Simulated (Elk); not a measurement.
# EuGe3Rh: moments or none, part 2 of 2

Wanted: the moments of EuGe3Rh and the energy gained by spin polarisation.

Elk 11.2.3 (patched build); PBE; all-electron APW+lo, Dirac cores, scalar-relativistic bands.

So far. Step 2 (Run 1 (ferro +)): After 25 cycles the largest moment stands at 6.72 μB.

**3. Run 2 (no spin polarisation)**

A run without seeds gives the energy of the state without moments.

elk.in

```
tasks
  0

xctype
  20

epsengy
  1e-05

maxscl
  100

rgkmax
  7.0

nempty
  8

swidth
  0.003

lmaxi
  3

sppath
  './'

avec
  -4.16668920084 4.16668920084 9.51477464687
  4.16668920084 -4.16668920084 9.51477464687
  4.16668920084 4.16668920084 -9.51477464687

atoms
  3
  'Eu.in'
  1
  0.0019568300 0.0019568300 0.0000000000   0.000000 0.000000 0.000000
  'Ge.in'
  3
  0.2442686700 0.7442686700 0.5000000000   0.000000 0.000000 0.000000
  0.7442686700 0.2442686700 0.5000000000   0.000000 0.000000 0.000000
  0.5865391400 0.5865391400 0.0000000000   0.000000 0.000000 0.000000
  'Rh.in'
  1
  0.3487667000 0.3487667000 0.0000000000   0.000000 0.000000 0.000000

ngridk
  8 8 8
```

The run is started by

```console
> OMP_NUM_THREADS=4 elk
```

Numbers of over 12 decimals in the logs are rounded to 6 here.

The log of the run:

```text
Warning(gndstate): core states of species 2 leak from the muffin-tin :   0.1390308374E-02

--- INFO.OUT ---
┌─────────────────────────┐
│ Elk code version 11.2.3 │
└─────────────────────────┘

All units are atomic (Hartree, Bohr, etc.)

┌─────────────────────────────────────────────────┐
│ Ground-state run starting from atomic densities │
└─────────────────────────────────────────────────┘

Lattice vectors :
  -4.166689201       4.166689201       9.514774647
   4.166689201      -4.166689201       9.514774647
   4.166689201       4.166689201      -9.514774647

Species : 1 (Eu)
 parameters loaded from : Eu.in
 name : europium
 nuclear charge    :   -63.00000000
 electronic charge :    63.00000000
 atomic mass :    277013.4259
 muffin-tin radius :    2.800000000
 number of radial points in muffin-tin :   1393
 inner part over the whole radius :   0.9899008687E-02
 number on inner part of muffin-tin    :    997
 approximate nuclear radius :   0.9548609764E-04
 number of mesh points to nuclear radius :    510
 atomic positions (lattice), magnetic fields (Cartesian) :
  1 :   0.00000000  0.00000000  0.00000000    0.00000000  0.00000000  0.00000000

Species : 2 (Ge)
 parameters loaded from : Ge.in
 name : germanium
 nuclear charge    :   -32.00000000
 electronic charge :    32.00000000
 atomic mass :    132414.6196
 muffin-tin radius :    2.147857136
 number of radial points in muffin-tin :    993
 inner part over the whole radius :   0.9917237696E-02
 number on inner part of muffin-tin    :    700
 approximate nuclear radius :   0.7637961215E-04
 number of mesh points to nuclear radius :    342
 atomic positions (lattice), magnetic fields (Cartesian) :
  1 :   0.24231184  0.74231184  0.50000000    0.00000000  0.00000000  0.00000000
  2 :   0.74231184  0.24231184  0.50000000    0.00000000  0.00000000  0.00000000
  3 :   0.58458231  0.58458231  0.00000000    0.00000000  0.00000000  0.00000000

Species : 3 (Rh)
 parameters loaded from : Rh.in
 name : rhodium
 nuclear charge    :   -45.00000000
 electronic charge :    45.00000000
 atomic mass :    187585.2511
 muffin-tin radius :    2.326845231
 number of radial points in muffin-tin :   1193
 inner part over the whole radius :   0.9985500747E-02
 number on inner part of muffin-tin    :    847
 approximate nuclear radius :   0.8524867730E-04
 number of mesh points to nuclear radius :    426
 atomic positions (lattice), magnetic fields (Cartesian) :
  1 :   0.34680987  0.34680987  0.00000000    0.00000000  0.00000000  0.00000000

Total number of atoms per unit cell :    5
Total muffin-tin volume :    269.2390608
 ratio of muffin-tin to unit cell volume :   0.4074716096

Spin treatment :
 spin-unpolarised

Number of Bravais lattice symmetries :   16
Number of crystal symmetries         :    8
Crystal has no inversion symmetry
Complex Hermitian eigensolver will be used

k-point grid :      8     8     8
k-point offset :    0.000000000       0.000000000       0.000000000
k-point set is reduced with full crystal symmetry group
Total number of k-points :      100

Muffin-tin radius times maximum |G+k| :    7.000000000
 using average radius
Maximum |G+k| for APW functions       :    3.024955893
Maximum (1/2)|G+k|²                   :    4.575179077
Maximum |G| for potential and density :    12.00000000
Constant for pseudocharge density :    8
 order of it for each species :   15  15  15
 order of it for pair densities of each species (exact exchange by exxq0 0: 15) :   14   8  10
Radial integration step length :    1

G-vector grid sizes :     45    45    45
Number of G-vectors :    19253

Maximum angular momentum used for
 APW functions            :    8
 outer part of muffin-tin :    6
 inner part of muffin-tin :    3

Number of empty states         :     40
Total number of valence states :     79
Total number of core states    :    128

Third-order local-orbitals added for an l without core states : T
Total number of local-orbitals :    112

Exchange-correlation functional :     20     0     0
 Perdew-Burke-Ernzerhof, Phys. Rev. Lett. 77, 3865 (1996)
 gradient requirement :    1
 generalised gradient approximation (GGA)

Smearing type :    3
 Fermi-Dirac
Smearing width :   0.3000000000E-02
Effective electronic temperature (K) :    947.3250744

Mixing type :    3
 Broyden mixing, J. Phys. A: Math. Gen. 17, L317 (1984)

Kohn-Sham potential initialised from atomic data

┌──────────────────────────────┐
│ Self-consistent loop started │
└──────────────────────────────┘

┌─────────────────┐
│ Loop number : 1 │
└─────────────────┘

Energies :
 Fermi                       :     0.303888
 sum of occupied eigenvalues :     -13164.631701962
 electron kinetic            :      23118.270932758
 core electron kinetic       :      22414.552030049
 Coulomb                     :     -44425.872583030
 Coulomb potential           :     -35710.640588882
 nuclear-nuclear             :     -2438.1401689873
 electron-nuclear            :     -48318.798491099
 Hartree                     :      6331.0660770564
 Madelung                    :     -26570.552288589
 xc potential                :     -572.26204583782
 exchange                    :     -603.84801994583
 correlation                 :     -10.666768780699
 electron entropic           :    -0.43853478256396E-02
 total energy                :     -21922.120824347

Density of states at Fermi energy :    150.8009943
 (states/Hartree/unit cell)

Estimated indirect band gap :   0.5094886299E-03
 from k-point 84 to k-point 39
Estimated direct band gap   :   0.1135991149E-02
 at k-point 84

Charges :
 core                        :    128.0000000
 valence                     :    76.00000000
 interstitial                :    12.79140375
 muffin-tins (core leakage)
  species : 1 (Eu)
   atom 1                    :    55.51360254     (  0.1929365148E-04)
  species : 2 (Ge)
   atom 1                    :    30.42135931     (  0.1432021317E-02)
   atom 2                    :    30.42135931     (  0.1432021317E-02)
   atom 3                    :    30.45622125     (  0.1430105170E-02)
  species : 3 (Rh)
   atom 1                    :    44.39605383     ( -0.1683980884E-06)
 total in muffin-tins        :    191.2085963
 total calculated charge     :    203.9954963
 total charge                :    204.0000000
 error                       :   0.4503723606E-02

[... earlier loops left out ...]

┌──────────────────┐
│ Loop number : 28 │
└──────────────────┘

Energies :
 Fermi                       :     0.305064
 sum of occupied eigenvalues :     -13153.425511789
 electron kinetic            :      23218.559779363
 core electron kinetic       :      22412.901869005
 Coulomb                     :     -44531.801559377
 Coulomb potential           :     -35561.425770080
 nuclear-nuclear             :     -2438.1401689873
 electron-nuclear            :     -48680.379449887
 Hartree                     :      6586.7180594977
 Madelung                    :     -26751.088674337
 xc potential                :     -810.55952107180
 exchange                    :     -610.87555079793
 correlation                 :     -10.727474861977
 electron entropic           :    -0.25331219777575E-01
 total energy                :     -21934.870136894

Density of states at Fermi energy :    977.5765303
 (states/Hartree/unit cell)

Estimated indirect band gap :   0.6995376673E-05
 from k-point 24 to k-point 66
Estimated direct band gap   :   0.1614617761E-03
 at k-point 23

Charges :
 core                        :    128.0000000
 valence                     :    76.00000000
 interstitial                :    9.872000363
 muffin-tins (core leakage)
  species : 1 (Eu)
   atom 1                    :    60.99709860     (  0.1624450903E-04)
  species : 2 (Ge)
   atom 1                    :    29.90361878     (  0.1388048567E-02)
   atom 2                    :    29.90361878     (  0.1388048567E-02)
   atom 3                    :    29.92101837     (  0.1390308374E-02)
  species : 3 (Rh)
   atom 1                    :    43.40264510     ( -0.1749397498E-06)
 total in muffin-tins        :    194.1279996
 total calculated charge     :    203.9955113
 total charge                :    204.0000000
 error                       :   0.4488739227E-02

┌──────────────────────────────┐
│ Self-consistent loop stopped │
└──────────────────────────────┘

Warning : core states of species 2 leak from the muffin-tin :   0.1390308374E-02

Wrote STATE.OUT
```

Wall time 5.4 min (4 threads of Arm Neoverse N1, shared host); peak memory 0.3 GiB.

Numbers from this step:

```yaml
density_of_states_at_the_fermi_level: 35.93 states/eV/cell
final_state: non-magnetic (no spin polarisation)
```

It lies 6555 meV a seeded atom over the first start.

**4. The states side by side**

These are free energies at a smearing of 0.0816 eV, so its entropy term is in the differences. They are divided by the number of seeded atoms, so that cells of unlike size compare.

Orders:

```csv
start,final state,typed order kept,energy over the lowest (meV a seeded atom),largest sphere moment (μB),net moment (μB a primitive cell),DOS at the Fermi level (states/eV a primitive cell),mesh matched,CPU time (s)
ferro +,ferromagnetic,yes,0,6.725,6.778,2.739,yes,6396
no spin polarisation,non-magnetic,-,6555,0,0,35.93,yes,1261
```

**5. Results**

- lower run: with moments
- largest site moment: 6.72 μB
- energy gained by spin polarisation: 6555 meV a seeded atom

In words: The crystal holds moments, up to 6.72 μB, and gains 6555 meV a seeded atom by them. No antiferromagnetic order was tried, so the session says nothing on how the moments order. The f shell is half filled, so the spin-only picture is fair. Without a U the functional spreads the 4f electrons too much, so the state and its energies are unreliable.

[Logs and program files are shortened in this print: banners, set-up blocks, solver, clock and traceback lines can be left out without a mark of their own.]

[Logs are printed without paths, hosts, clocks, repeated set-up lines and the standing remarks that a program may print on its own settings, such as how far it seeks lower states.]

[Hosts, paths, dates, database ids (printed as entryN), source tags and the programs' standing remarks are cut or masked in the printed files.]

[Where a cell is said to come from a database of computed structures, the database is the Materials Project.]
